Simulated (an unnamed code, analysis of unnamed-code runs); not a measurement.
# How often does O try the jump in TaAlO4 (C2/m)?, part 2 of 2

Aim: the prefactor of a hop in TaAlO4 (C2/m) (V_O hop (2.5 Å), charge +1) from the modes of the moving atom at the start and at the top of a path found beforehand. Model: a cell of 48 host atoms with 1 O taken out.

unnamed code; plane-wave PAW DFT, LDA; finite-difference force constants of the moving atom alone.

So far. Step 2 (Vibrations of the moving atom at the start point): The three modes are 351, 454 and 708 cm⁻¹: all real, a minimum for this atom with the others held.

## Step 3: Vibrations of the moving atom at the top of the path

The same at the top, where the mode along the path should be imaginary.

qp1_M1.top.modes/input.yaml reads:

```yaml
crystal:
  lattice:
    - [-1.95138911, 3.74990733, 6.0985647]
    - [10.10038375, 0.0, 6.1005977]
    - [12.05177286, 3.74990733, 0.00203299]
  atoms:
    - { symbol: Ta, position: [0.06295056, 0.17368049, 0.43466522] }
    - { symbol: Ta, position: [0.07460487, 0.14675546, 0.94930553] }
    - { symbol: Ta, position: [0.55649866, 0.68454711, 0.41339209] }
[... 6 atom lines left out ...]
    - { symbol: Al, position: [0.30403079, 0.48991131, 0.70332975] }
[... 5 atom lines left out ...]
    - { symbol: Al, position: [0.72332804, 0.48107163, 0.83637466] }
    - { symbol: O, position: [0.28500059, 0.92743354, 0.22616568] }
[... 2 atom lines left out ...]
    - { symbol: O, position: [0.64543426, 0.55202128, 0.64833074] }
[... 5 atom lines left out ...]
    - { symbol: O, position: [0.39596967, 0.47143181, 0.58830992] }
[... 5 atom lines left out ...]
    - { symbol: O, position: [0.59481927, 0.5313789, 0.91127455] }
[... 3 atom lines left out ...]
    - { symbol: O, position: [0.82767792, 0.66152769, 0.71644468] }
[... 2 atom lines left out ...]
    - { symbol: O, position: [0.70517593, 0.82766491, 0.29946103] }
[... 4 atom lines left out ...]
    - { symbol: O, position: [0.55000895, 0.29358964, 0.94158012] }
[... 1 atom line left out ...]
    - { symbol: O, position: [0.93528472, 0.20319767, 0.05604566] }
    - { symbol: O, position: [0.93888537, 0.20256768, 0.55919126] }
  symmetry: { detect: false }
total_charge: 1
basis:
  ecutwfc: 420
  xc_grid: 2
hamiltonian:
  xc: lda
kpoints:
  mp_grid: { grid: [1, 1, 1] }
magnetization:
  spin_polarized: true
  initial_magnetization: 1
  spin_locking: { lock_magnetization: hard }
scf:
  occupations: { method: fixed }
  max_iter: 80
phonons:
  supercell: [1, 1, 1]
  displaced_sites: [19]
  amplitude: 0.02
```

Run with:

```sh
> dft run input.yaml --threads 4 --pin off --max-ram 7536MiB --backend cpu --events-out ev --progress --plain --runs-dir out
```

Numbers of over 12 decimals in the logs are rounded to 6 here.

The program printed:

```text
[...]
Crystal: 47 atoms, lattice volume = 551.255 Å³
Basis set: ecut = 420 eV, 10815 PW (Γ), exchange–correlation on 100×160×180 points (8 copies of the dense FFT grid, shifted against one another)
Bands: 204, of which v1, the nominal top of the filled ones, is band 157 counted from 1 (156 counted from 0)
Symmetry: 1 space group operations
k-points: 1
[...]
Starting moments: Σ|m| = 1 μB on 47 of 47 sites
[...]
SCF 1 converged in 13 iterations: F = -98846.181885 eV  dr2 = 9.93e-8
[...]
SCF iter   5: F=-98846.181885 eV  HF=-98846.181885 eV  |F-HF|=8.73e-11  |Δ(HF+E_count)|=  4.07e-10  Δρ=1.14e-7 (↑1.14e-7 ↓1.12e-7)  dr2=2.72e-10  dr2_m=1.58e-12  M=1.000 μB ∫|m|=1.074 μB  ethr=1.00e-12  ⟨swp⟩=12.0  Hψ=2003  notcnv=0
SCF 2 converged in 5 iterations: F = -98846.181885 eV  dr2 = 2.72e-10
[...]
SCF iter  11: F=-98846.175824 eV  HF=-98846.175824 eV  |F-HF|=2.91e-11  |Δ(HF+E_count)|=    0.00e0  Δρ=5.22e-8 (↑5.22e-8 ↓5.10e-8)  dr2=5.56e-11  dr2_m=5.43e-14  M=1.000 μB ∫|m|=1.074 μB  ethr=1.00e-12  ⟨swp⟩=4.0  Hψ=1147  notcnv=0
SCF 3 converged in 11 iterations: F = -98846.175824 eV  dr2 = 5.56e-11
[...]
SCF iter   7: F=-98846.175129 eV  HF=-98846.175129 eV  |F-HF|=7.28e-11  |Δ(HF+E_count)|=  5.82e-11  Δρ=4.51e-8 (↑4.49e-8 ↓4.51e-8)  dr2=4.67e-11  dr2_m=2.59e-13  M=1.000 μB ∫|m|=1.074 μB  ethr=1.00e-12  ⟨swp⟩=4.0  Hψ=1162  notcnv=0
SCF 4 converged in 7 iterations: F = -98846.175129 eV  dr2 = 4.67e-11
[...]
SCF iter  11: F=-98846.177843 eV  HF=-98846.177843 eV  |F-HF|=5.82e-11  |Δ(HF+E_count)|=  4.37e-11  Δρ=3.52e-8 (↑3.52e-8 ↓3.44e-8)  dr2=3.12e-11  dr2_m=1.76e-13  M=1.000 μB ∫|m|=1.075 μB  ethr=1.00e-12  ⟨swp⟩=3.0  Hψ=1190  notcnv=0
SCF 5 converged in 11 iterations: F = -98846.177843 eV  dr2 = 3.12e-11
[...]
SCF iter   7: F=-98846.177093 eV  HF=-98846.177093 eV  |F-HF|=2.91e-11  |Δ(HF+E_count)|=    0.00e0  Δρ=3.73e-8 (↑3.73e-8 ↓3.60e-8)  dr2=3.03e-11  dr2_m=2.45e-13  M=1.000 μB ∫|m|=1.074 μB  ethr=1.00e-12  ⟨swp⟩=3.0  Hψ=1221  notcnv=0
SCF 6 converged in 7 iterations: F = -98846.177093 eV  dr2 = 3.03e-11
[...]
SCF iter  10: F=-98846.179890 eV  HF=-98846.179890 eV  |F-HF|=4.37e-11  |Δ(HF+E_count)|=    0.00e0  Δρ=3.35e-8 (↑3.35e-8 ↓3.30e-8)  dr2=3.09e-11  dr2_m=2.97e-14  M=1.000 μB ∫|m|=1.074 μB  ethr=1.00e-12  ⟨swp⟩=3.5  Hψ=979  notcnv=0
SCF 7 converged in 10 iterations: F = -98846.179890 eV  dr2 = 3.09e-11
[...]
SCF iter   6: F=-98846.181076 eV  HF=-98846.181076 eV  |F-HF|=1.46e-11  |Δ(HF+E_count)|=  1.31e-10  Δρ=5.28e-8 (↑5.28e-8 ↓5.17e-8)  dr2=4.89e-11  dr2_m=4.72e-13  M=1.000 μB ∫|m|=1.074 μB  ethr=1.00e-12  ⟨swp⟩=2.0  Hψ=1286  notcnv=0
SCF 8 converged in 6 iterations: F = -98846.181076 eV  dr2 = 4.89e-11
SCF converged after 5 iterations
Magnetization: 1.0000 μB (157.0000 up, 156.0000 down)
Absolute magnetization: 1.0772 μB (∫|ρ↑−ρ↓|, with the PAW one-centre terms)
[...]
Per-site moments (μB) at R_I (Å): [(0.000172965, 0.739120), (0.182748, 0.742748), (0.0099841, 0.741502), [... 44 left out ...]
Free energy (F): -98846.181885 eV
[...]
Internal energy: -98846.181885 eV  (E = F + TS)
E sigma→0 (E₀):  -98846.181885 eV
Fermi energy:    9.831405 (↑ 9.831405, ↓ 6.544275) eV
[...]
--- Forces (eV/Å), atoms counted from 1 ---
  atom   1  Ta    -0.00291776     0.00430753    -0.00061508
  atom   2  Ta     0.00558124     0.00735265    -0.00780550
  atom   3  Ta     0.01481881    -0.00644170     0.00629658
  [... 6 atoms left out ...]
  atom  10  Al    -0.01408348     0.00842491     0.01600053
  [... 5 atoms left out ...]
  atom  16  Al     0.02201183     0.02464046     0.02004654
  atom  17  O     -0.02276526    -0.01334109     0.00770898
  [... 2 atoms left out ...]
  atom  20  O      0.01763269     0.01680912    -0.03025568
  [... 5 atoms left out ...]
  atom  26  O      0.00052977    -0.00594423    -0.01024419
  [... 9 atoms left out ...]
  atom  36  O      0.00142942    -0.01782647    -0.01768855
  [... 2 atoms left out ...]
  atom  39  O     -0.00171612     0.01438760     0.01363603
  [... 4 atoms left out ...]
  atom  44  O      0.00969445     0.00386486    -0.00365636
  [... 1 atom left out ...]
  atom  46  O     -0.01962582    -0.01389900     0.01280476
  [... 1 atom left out ...]
  max |Σ_I F_I| component: 2.56e-6 eV/Å
--- Band table (eV) ---
[...]
transpose residual: 6.7e-3 eV/Å²
[...]
frequencies among the named sites at Γ of the cell (cm⁻¹): -176.89 339.73 977.25
  unstable modes among the named sites: 1
  frequencies as built, with no sum rule (cm⁻¹): -176.89 339.73 977.25
  zero-point energy: 0.081642 eV/cell   skipped modes (ω ≤ 0): 1, of them read as no rigid motion or as one in doubt: 1 (1.000e0 modes/cell left out, lowest -176.89 cm⁻¹)
[...]
```

The job ended after 42 s (4 threads of Arm Neoverse V2, shared host; peak memory 1 GiB; 2.7 min of CPU time).

Read from the output:

```yaml
free_energy: -98846.1819 eV
total_moment: 1 μB
integral_of_the_absolute_spin_density: 1.077 μB
spin_contamination: 0.001502
frequencies_of_moving_atom: -176.9, 339.7, 977.2 cm⁻¹ (negative: imaginary)
```

The three modes are 177i, 340 and 977 cm⁻¹: one imaginary, a saddle of first order for this atom with the others held.

## Step 4: Attempt frequency and hop rate

Analysis of the runs above: harmonic transition-state theory from the moving atom's modes alone (Vineyard), LDA.

It gives:

```
attempt frequency : 10.18 THz
```

Hop rate against temperature:

| temperature (K) | hop rate (1/s) |
| --- | --- |
| 200 | 5.7e-30 |
| 300 | 6.9e-16 |
| 400 | 7.6e-9 |
| 600 | 0.0841 |
| 800 | 279 |
| 1000 | 36127 |

## Step 5: What came out

| Property | Result |
| --- | --- |
| attempt frequency (attempt frequency and hop rate) | 10.2 THz |

**Reading.** The attempt frequency, the product of the three frequencies at the start over that of the two real ones at the top (Vineyard), is 10.2 THz. With the barrier of 1.68 eV it gives 8.4e-02 hops a second at 600 K along this one path; equivalent neighbouring sites multiply that. The host's atoms were held, though they move along the path too, so the prefactor is rough. What this leaves open: sampling at the zone centre alone can move energies of charged and open-shell states by tenths of an eV or more in cells of this size; periodic copies of the defect are only 7.4 Å apart; LDA makes the gap too small and tends to spread out bound carriers; spin–orbit coupling, which can matter with heavy atoms, is left out.

[Logs are printed without paths, hosts, clocks, repeated set-up lines and the standing remarks that a program may print on its own settings, such as how far it seeks lower states.]

[Hosts, paths, dates, database ids (printed as entryN), source tags and the programs' standing remarks are cut or masked in the printed files.]
